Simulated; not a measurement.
# P_Al (+2) in a 80-atom cell of Al2O3 (R-3c)

Wanted: the geometry of P_Al at charge +2 in Al2O3 (R-3c), and the states that it brings. We take a cell of 80 host atoms with 1 Al taken out and 1 P put in.

Calculated with an electronic-structure code; plane-wave PAW DFT, PBEsol; relaxation and single points of a defect supercell at fixed charge in a uniform background.

**1. Starting point**

The cell holds 80 atoms: 31 Al, 1 P and 48 O. Its edges and angles: a = 10.278 Å, b = 10.278 Å, c = 10.278 Å, α = 55.3°, β = 55.3°, γ = 55.3°. It derives from Al2O3 (space group R-3c). Nearest the centre at fractional (0.426, 0.426, 0.426): P2 at 0.00 Å, O49 at 1.86 Å, O20 at 1.86 Å, O26 at 1.86 Å, O47 at 1.97 Å, O25 at 1.97 Å, O18 at 1.97 Å, Al1 at 2.66 Å. The cell carries charge +2.

As a file:

```xyz
80
Lattice="4.7733 2.7559 8.6752 -4.7733 2.7559 8.6752 0.0000 -5.5117 8.6752" Properties=species:S:1:pos:R:3 pbc="T T T"
Al    0.0000    0.0000    8.4317
P     0.0000    0.0000   11.0876
Al    0.0000    0.0000    1.9253
Al    0.0000    0.0000    4.5811
O     0.9268   -1.3779    5.4220
O     1.6567    0.1137    7.5908
O    -1.6567   -0.1137    5.4220
O     0.7299    1.4916    5.4220
O    -0.7299   -1.4916    7.5908
O    -0.9268    1.3779    7.5908
Al    0.0000   -2.7559   12.7694
Al    0.0000   -2.7559   15.4252
Al    0.0000   -2.7559    6.2629
Al    0.0000   -2.7559    8.9188
O     0.9268   -4.1338    9.7597
O     1.6567   -2.6422   11.9285
O    -1.6567   -2.8696    9.7597
O     0.7299   -1.2642    9.7597
O    -0.7299   -4.2475   11.9285
O    -0.9268   -1.3779   11.9285
Al   -2.3867    1.3779   12.7694
Al   -2.3867    1.3779   15.4252
Al   -2.3867    1.3779    6.2629
Al   -2.3867    1.3779    8.9188
O    -1.4598    0.0000    9.7597
O    -0.7299    1.4916   11.9285
O    -4.0434    1.2642    9.7597
O    -1.6567    2.8696    9.7597
O    -3.1166   -0.1137   11.9285
O    -3.3135    2.7559   11.9285
Al   -2.3867   -1.3779   17.1070
Al   -2.3867   -1.3779   19.7628
Al   -2.3867   -1.3779   10.6005
Al   -2.3867   -1.3779   13.2564
O    -1.4598   -2.7559   14.0973
O    -0.7299   -1.2642   16.2661
O    -4.0434   -1.4916   14.0973
O    -1.6567    0.1137   14.0973
O    -3.1166   -2.8696   16.2661
O    -3.3135    0.0000   16.2661
Al    2.3867    1.3779   12.7694
Al    2.3867    1.3779   15.4252
Al    2.3867    1.3779    6.2629
Al    2.3867    1.3779    8.9188
O     3.3135    0.0000    9.7597
O     4.0434    1.4916   11.9285
O     0.7299    1.2642    9.7597
O     3.1166    2.8696    9.7597
O     1.6567   -0.1137   11.9285
O     1.4598    2.7559   11.9285
Al    2.3867   -1.3779   17.1070
Al    2.3867   -1.3779   19.7628
Al    2.3867   -1.3779   10.6005
Al    2.3867   -1.3779   13.2564
O     3.3135   -2.7559   14.0973
O     4.0434   -1.2642   16.2661
O     0.7299   -1.4916   14.0973
O     3.1166    0.1137   14.0973
O     1.6567   -2.8696   16.2661
O     1.4598    0.0000   16.2661
Al    0.0000    2.7559   17.1070
Al    0.0000    2.7559   19.7628
Al    0.0000    2.7559   10.6005
Al    0.0000    2.7559   13.2564
O     0.9268    1.3779   14.0973
O     1.6567    2.8696   16.2661
O    -1.6567    2.6422   14.0973
O     0.7299    4.2475   14.0973
O    -0.7299    1.2642   16.2661
O    -0.9268    4.1338   16.2661
Al    0.0000    0.0000   21.4446
Al    0.0000    0.0000   24.1004
Al    0.0000    0.0000   14.9382
Al    0.0000    0.0000   17.5940
O     0.9268   -1.3779   18.4349
O     1.6567    0.1137   20.6037
O    -1.6567   -0.1137   18.4349
O     0.7299    1.4916   18.4349
O    -0.7299   -1.4916   20.6037
O    -0.9268    1.3779   20.6037
```

Known beforehand: the electronic dielectric constant, (3.29, 3.29, 3.26), and the static one, (9.66, 9.66, 11.75), from a response run on this crystal (DFPT, PBEsol) at that run's own cell.

The cell's shortest repeat is 9.5 Å.

**2. Relaxation, PBEsol**

Each atom starts 0.05 Å or so off its site in a random direction: a symmetric start keeps its symmetry, and would miss off-centre moves and Jahn–Teller distortions. Forces are taken at one point at (¼, ¼, ¼). The cell holds 2 electrons fewer than the neutral one, with a uniform background that keeps it neutral on the whole.

Contents of qp2.relax/input.yaml:

```yaml
crystal:
  lattice:
    - [2.38665266, 1.37793456, 4.33762254]
    - [-2.38665266, 1.37793456, 4.33762254]
    - [0.0, -2.75586912, 4.33762254]
  atoms:
    - { symbol: Al, position: [0.6479532, 0.6479532, 0.6479532] }
    - { symbol: Al, position: [0.8520468, 0.8520468, 0.8520468] }
    - { symbol: Al, position: [0.1479532, 0.1479532, 0.1479532] }
    - { symbol: Al, position: [0.3520468, 0.3520468, 0.3520468] }
    - { symbol: O, position: [0.44416831, 0.05583169, 0.75] }
    - { symbol: O, position: [0.94416831, 0.25, 0.55583169] }
    - { symbol: O, position: [0.05583169, 0.75, 0.44416831] }
    - { symbol: O, position: [0.75, 0.44416831, 0.05583169] }
    - { symbol: O, position: [0.25, 0.55583169, 0.94416831] }
    - { symbol: O, position: [0.55583169, 0.94416831, 0.25] }
  supercell: [2, 2, 2]
  defects: [{ substitution: { at: 1, symbol: P } }]
total_charge: 2
basis:
  ecutwfc: 420
  xc_grid: 2
hamiltonian:
  xc: pbesol
  pseudopotentials: { kind: paw, paw: { folder: soft_1 }, xc_functional: pbe }
kpoints:
  mp_grid: { grid: [1, 1, 1], shift: [0.25, 0.25, 0.25] }
scf:
  occupations: { method: fixed }
  max_iter: 80
output:
  forces: true
  charged_corrections: { epsilon: [3.29, 3.29, 3.26], static_epsilon: [9.66, 9.66, 11.75] }
relax:
  f_tol: 0.02
  max_steps: 80
  random_displacement: { amplitude: 0.05, seed: 5973 }
checkpoint:
  write: "../qp2.relax.run"
  compress: false
  write_wavefunctions: true
  write_every: 100000
```

Started as:

```bash
$ dft run input.yaml --threads 4 --pin off --max-ram 7536MiB --backend cpu --events-out ev --progress --plain --runs-dir out
```

Numbers of over 12 decimals in the logs are rounded to 6 here.

Log:

```text
[... repeated set-up lines and file paths are left out, and long positions are rounded to six places ...]
Engine: dft, aarch64-unknown-linux-gnu
Pseudopotentials: kind: paw
Pseudopotential: Al, paw, valence charge 3, recommended cutoff 420 eV (normal), soft_1/Al.paw
Pseudopotential: P, paw, valence charge 5, recommended cutoff 420 eV (normal), soft_1/P.paw
Pseudopotential: O, paw, valence charge 6, recommended cutoff 420 eV (normal), soft_1/O.paw
Functional definition: PBEsol
  exchange = pbesol_x
  correlation = pbesol_c
Crystal: 80 atoms, lattice volume = 684.717 Å³
Basis set: ecut = 420 eV, 13355 PW (Γ), exchange–correlation on 144×144×144 points (8 copies of the dense FFT grid, shifted against one another)
Bands: 272, of which v1, the nominal top of the filled ones, is band 192 counted from 1 (191 counted from 0)
Symmetry: 1 space group operations
k-points: 1
Non-local potential: Al, projectors of the file, l = 0: 2, l = 1: 2, l = 2: 1
Non-local potential: P, projectors of the file, l = 0: 2, l = 1: 2, l = 2: 1
Non-local potential: O, projectors of the file, l = 0: 2, l = 1: 2, l = 2: 1
PAW form: soft (Blöchl's): semilocal exchange-correlation on the pseudo side does not see the compensation charge
PAW frozen core: Al, regenerated for the run's functional, and the local potential with it (the file was generated under x = pbe(κ = 0.804, μ = 0.219515), c = pbe(β = 0.066725))
PAW frozen core: P, regenerated for the run's functional, and the local potential with it (the file was generated under x = pbe(κ = 0.804, μ = 0.219515), c = pbe(β = 0.066725))
PAW frozen core: O, regenerated for the run's functional, and the local potential with it (the file was generated under x = pbe(κ = 0.804, μ = 0.219515), c = pbe(β = 0.066725))
PAW one-centre angular grid: Al, 110 points (default); XC on 64 Gauss nodes
PAW one-centre angular grid: P, 110 points (default); XC on 64 Gauss nodes
PAW one-centre angular grid: O, 110 points (default); XC on 64 Gauss nodes
Initial density: superposition of atomic densities (chi_scale 0.1, normalization cell, long waves kept (reshape's long-wave potential 0.04 eV rms))
Initial wavefunctions: pseudopotential atomic-orbital guess
Functional: x = pbesol(κ = 0.804, μ = 0.123457), c = pbesol(β = 0.046)
SCF iter   1: F=—  HF=-44091.827288 eV  |F-HF|=—  |Δ(HF+E_count)|=         —  Δρ=1.31e-1  dr2=1.20e2  ethr=3.10e-3  ⟨swp⟩=5.0  Hψ=815  notcnv=0  defer=78
preconditioner: auto → Resta (q_TF=auto, 2.478 Å⁻¹)  ε∞=3.3  [insulator: Δε(μ)=4.899 eV  Ē_g=18.296 eV  n_scr=174 (ndim 8)  ℏωp=27.8 eV  f_vac=0.000  ε∞_Penn≈3.3]
SCF iter   2: F=—  HF=-44059.046567 eV  |F-HF|=—  |Δ(HF+E_count)|=    3.28e1  Δρ=4.41e-2  dr2=7.47e0  ethr=3.10e-3  ⟨swp⟩=4.0  Hψ=481  notcnv=0  defer=77
SCF iter   3: F=—  HF=-44057.333543 eV  |F-HF|=—  |Δ(HF+E_count)|=    1.71e0  Δρ=2.23e-2  dr2=1.91e0  ethr=1.94e-3  ⟨swp⟩=2.0  Hψ=283  notcnv=0  defer=77
SCF iter   4: F=—  HF=-44056.946347 eV  |F-HF|=—  |Δ(HF+E_count)|=   3.87e-1  Δρ=2.55e-3  dr2=3.48e-2  ethr=4.99e-4  ⟨swp⟩=4.0  Hψ=463  notcnv=0  defer=78
SCF iter   5: F=—  HF=-44056.948960 eV  |F-HF|=—  |Δ(HF+E_count)|=   2.61e-3  Δρ=1.44e-3  dr2=1.01e-2  ethr=9.06e-6  ⟨swp⟩=3.0  Hψ=393  notcnv=0  defer=78
SCF iter   6: F=—  HF=-44056.948163 eV  |F-HF|=—  |Δ(HF+E_count)|=   7.97e-4  Δρ=4.24e-4  dr2=1.03e-3  ethr=2.64e-6  ⟨swp⟩=3.0  Hψ=393  notcnv=0  defer=78
SCF iter   7: F=—  HF=-44056.948922 eV  |F-HF|=—  |Δ(HF+E_count)|=   7.59e-4  Δρ=1.98e-4  dr2=2.25e-4  ethr=2.68e-7  ⟨swp⟩=2.0  Hψ=466  notcnv=0  defer=78
SCF iter   8: F=—  HF=-44056.948918 eV  |F-HF|=—  |Δ(HF+E_count)|=   4.03e-6  Δρ=5.12e-5  dr2=1.80e-5  ethr=5.87e-8  ⟨swp⟩=3.0  Hψ=341  notcnv=0  defer=78
SCF iter   9: F=-44056.948922 eV  HF=-44056.948923 eV  |F-HF|=1.37e-6  |Δ(HF+E_count)|=   4.68e-6  Δρ=2.10e-5  dr2=2.63e-6  ethr=2.60e-9  ⟨swp⟩=4.0  Hψ=803  notcnv=0
SCF 1 converged in 9 iterations: F = -44056.948922 eV  dr2 = 2.63e-6
  greatest PAW one-centre occupation: 0.863 electrons in one spin orbital (limit 2), on the O atom at site 25 (counted from 0), in its partial waves of l = 0
relax step   1: F+E_penalty+E_count = -44056.94892168 eV  Δ(F+E_penalty+E_count) = +0.000e0 eV  max|allowed force component| = 3.571e0 eV/Å  Δτ_max = 0.0000 Å  (9 SCF iters, dr2 threshold 1.00e-5 eV, accepted)
[... the SCF cycles and remarks between the steps are left out from here to the last step ...]
relax step   2: F+E_penalty+E_count = -44059.87184945 eV  Δ(F+E_penalty+E_count) = -2.923e0 eV  max|allowed force component| = 3.036e0 eV/Å  Δτ_max = 0.0790 Å  (6 SCF iters, dr2 threshold 1.00e-4 eV, accepted)
relax step   3: F+E_penalty+E_count = -44062.03779020 eV  Δ(F+E_penalty+E_count) = -2.166e0 eV  max|allowed force component| = 8.876e-1 eV/Å  Δτ_max = 0.1994 Å  (6 SCF iters, dr2 threshold 1.00e-4 eV, accepted)
relax step   4: F+E_penalty+E_count = -44062.27519666 eV  Δ(F+E_penalty+E_count) = -2.374e-1 eV  max|allowed force component| = 1.875e-1 eV/Å  Δτ_max = 0.0745 Å  (5 SCF iters, dr2 threshold 6.74e-5 eV, accepted)
relax step   5: F+E_penalty+E_count = -44062.28440403 eV  Δ(F+E_penalty+E_count) = -9.207e-3 eV  max|allowed force component| = 4.036e-2 eV/Å  Δτ_max = 0.0095 Å  (5 SCF iters, dr2 threshold 2.20e-6 eV, accepted)
SCF iter   1: F=—  HF=-44062.284362 eV  |F-HF|=—  |Δ(HF+E_count)|=         —  Δρ=1.68e-4  dr2=1.63e-4  ethr=4.83e-7  ⟨swp⟩=4.0  Hψ=532  notcnv=0  defer=78
SCF iter   2: F=—  HF=-44062.284322 eV  |F-HF|=—  |Δ(HF+E_count)|=   4.01e-5  Δρ=8.93e-5  dr2=5.13e-5  ethr=4.25e-8  ⟨swp⟩=2.0  Hψ=281  notcnv=0  defer=78
SCF iter   3: F=—  HF=-44062.284785 eV  |F-HF|=—  |Δ(HF+E_count)|=   4.63e-4  Δρ=3.81e-5  dr2=7.56e-6  ethr=1.34e-8  ⟨swp⟩=2.0  Hψ=390  notcnv=0  defer=78
SCF iter   4: F=—  HF=-44062.284783 eV  |F-HF|=—  |Δ(HF+E_count)|=   1.88e-6  Δρ=8.84e-6  dr2=4.41e-7  ethr=1.97e-9  ⟨swp⟩=2.0  Hψ=390  notcnv=0  defer=78
SCF iter   5: F=-44062.284783 eV  HF=-44062.284783 eV  |F-HF|=2.71e-8  |Δ(HF+E_count)|=   6.46e-8  Δρ=3.05e-6  dr2=4.02e-8  ethr=2.60e-11  ⟨swp⟩=5.0  Hψ=806  notcnv=0
SCF 6 converged in 5 iterations: F = -44062.284783 eV  dr2 = 4.02e-8
relax step   6: F+E_penalty+E_count = -44062.28478260 eV  Δ(F+E_penalty+E_count) = -3.786e-4 eV  max|allowed force component| = 5.069e-3 eV/Å  Δτ_max = 0.0032 Å  (5 SCF iters, accepted)
NSCF: frozen V_eff on 1 k-points
the band table was solved once a step of the walk had ended and its energy, with any forces and stress, was formed, with the checks that follow a solve (1430 applications of the Hamiltonian). They found nothing against the state; [...]
SCF converged after 5 iterations
Free energy (F): -44062.284783 eV
Harris-Foulkes:  -44062.284783 eV  (|F-HF|=2.71e-8)
Internal energy: -44062.284783 eV  (E = F + TS)
E sigma→0 (E₀):  -44062.284783 eV
Fermi energy:    7.525804 eV
--- Per-component energies (eV) ---
  E_band       = 440.354780
  E_kinetic    = 9102.739407
  E_local      = -15856.761613  (includes V_loc(G=0)·N_el)
  E_nonlocal   = 2837.534365
  E_hartree    = 5998.957904
  E_xc         = -4693.038377
  E_vxc        = -5418.261420  (∫ρ·V_xc dr)
  E_paw        = -22258.934777  (= ΣΔE_a)
  E_vpaw       = -2222.853044  (= ΣTr[D̂ρ^β])
  E_aug_tail   = 0.037929  (compensation charges beyond the density's cutoff)
  E_ewald      = -19195.152848
  E_core_change = 2.333227  (= ΣΔE_core)
  E_smearing   = -0.000000  (= −TS)
  E_closure    = 0.000000  (closes the sum)
  E_deformation_potential = 37.100094  (in the stress; not in F)
  Σ components = -44062.284783   (vs F -44062.284783, Δ=0.00e0)
--- Forces (eV/Å), atoms counted from 1 ---
  atom   1  Al    -0.00001964     0.00006442     0.00506861
  atom   2  P      0.00021787     0.00002251    -0.00411335
  [... 15 atoms left out ...]
  atom  18  O     -0.00119168    -0.00064830    -0.00140612
  [... 1 atom left out ...]
  atom  20  O     -0.00109960    -0.00215512     0.00315040
  [... 4 atoms left out ...]
  atom  25  O      0.00024220     0.00122519    -0.00104370
  atom  26  O     -0.00089699     0.00245032     0.00292606
  [... 20 atoms left out ...]
  atom  47  O      0.00040286    -0.00073445    -0.00123374
  [... 1 atom left out ...]
  atom  49  O      0.00235747    -0.00031517     0.00213499
  [... 3 atoms left out ...]
  atom  53  Al    -0.00218176     0.00152645     0.00045503
  [... 9 atoms left out ...]
  atom  63  Al    -0.00021914    -0.00216579     0.00003897
  [... 17 atoms left out ...]
  max |Σ_I F_I| component: 2.00e-5 eV/Å
--- Charged-cell corrections in eV (Makov–Payne, q = +2.000 e, ε = [9.660, 9.660, 11.750]) ---
  F (periodic)     = -44062.284783  (uncorrected; the corrections below are reported, never added to it)
  E_corr1          = +0.915199  (monopole, q²α_M/2ε̄L, of the cell on which ε is isotropic)
  F Makov-Payne    = -44061.369584  (F + E_corr1; no measured alignment; for a localised charge, not one spread in a band: unchecked)
  no potential alignment in this run, which stands beside a crystal: run the host's input off dft write-host-input, and read the two finished runs by dft place-levels (neither reads a slab, a wire or a sheet, whose cell leaves a vacuum)
--- Band table (eV) ---
  k-point 0: bands = ["-13.0029", "-11.2842", "-10.9017", "-10.8659", [... 264 left out ...] "20.4028", "20.4798", "20.5001", "20.5186"]
--- Relaxed structure (6 steps of the walk, 6 accepted, 0 SCFs on fresh bases) ---
  F+E_penalty+E_count = -44062.28478260 eV   max|allowed force component| = 5.069e-3 eV/Å
  atoms:
    - { symbol: Al, position: [0.319926, 0.318635, 0.319912] }
    - { symbol: P, position: [0.422503, 0.421210, 0.422487] }
    [... 15 atoms left out ...]
    - { symbol: O, position: [0.378295, 0.231342, 0.521106] }
    [... 1 atom left out ...]
    - { symbol: O, position: [0.295931, 0.459904, 0.605331] }
    [... 4 atoms left out ...]
    - { symbol: O, position: [0.232633, 0.519827, 0.378275] }
    - { symbol: O, position: [0.461190, 0.604056, 0.295923] }
    [... 20 atoms left out ...]
    - { symbol: O, position: [0.521127, 0.376996, 0.232620] }
    [... 1 atom left out ...]
    - { symbol: O, position: [0.605349, 0.294647, 0.461182] }
    [... 3 atoms left out ...]
    - { symbol: Al, position: [0.576347, 0.068515, 0.576871] }
    [... 9 atoms left out ...]
    - { symbol: Al, position: [0.576883, 0.575056, 0.069799] }
    [... 17 atoms left out ...]
```

The job ended after 51 s (4 threads of Arm Neoverse V1, shared host; peak memory 1.4 GiB).

The steps of the relaxation:

```
step  energy less that of the first step (eV)  largest force component (eV/Å)
   1                                   0.0000                          3.5712
   2                                  -2.9229                          3.0356
   3                                  -5.0889                          0.8876
   4                                  -5.3263                          0.1875
   5                                  -5.3355                          0.0404
   6                                  -5.3359                          0.0051
```

The atoms that moved most (Å, from the sites as typed, ahead of the random displacement, the mean shift of all atoms taken out):

| atom | dx | dy | dz | length |
| --- | --- | --- | --- | --- |
| O26 | 0.042 | -0.184 | -0.115 | 0.221 |
| O20 | 0.138 | 0.128 | -0.115 | 0.220 |
| O49 | -0.180 | 0.056 | -0.115 | 0.220 |
| Al1 | 0.000 | 0.000 | -0.112 | 0.112 |
| O18 | -0.035 | 0.076 | 0.055 | 0.100 |
| O25 | 0.083 | -0.008 | 0.055 | 0.100 |
| O47 | -0.048 | -0.068 | 0.055 | 0.100 |
| P2 | 0.000 | 0.000 | -0.098 | 0.098 |

The largest force component ends at 0.0051 eV/Å, within the tolerance of 0.02 eV/Å. The energy fell by 5.34 eV, counted from the randomly displaced start.

Neighbours of P2 at the end:

```csv
atom,distance (Å)
O26,1.692
O20,1.692
O49,1.692
O18,1.810
O47,1.810
O25,1.810
Al1,2.670
Al63,2.820
Al33,2.820
Al53,2.820
```

[end of part 1 of 2]

[Logs are printed without paths, hosts, clocks, repeated set-up lines and the standing remarks that a program may print on its own settings, such as how far it seeks lower states.]

[Hosts, paths, dates, database ids (printed as entryN), source tags and the programs' standing remarks are cut or masked in the printed files.]

[A defect's name tells the site on which it was built; relaxed atoms can leave that site.]

[For some hosts the program warned that the k-mesh of the response run may be too coarse for force constants and the static dielectric constant; such warnings are not shown here.]
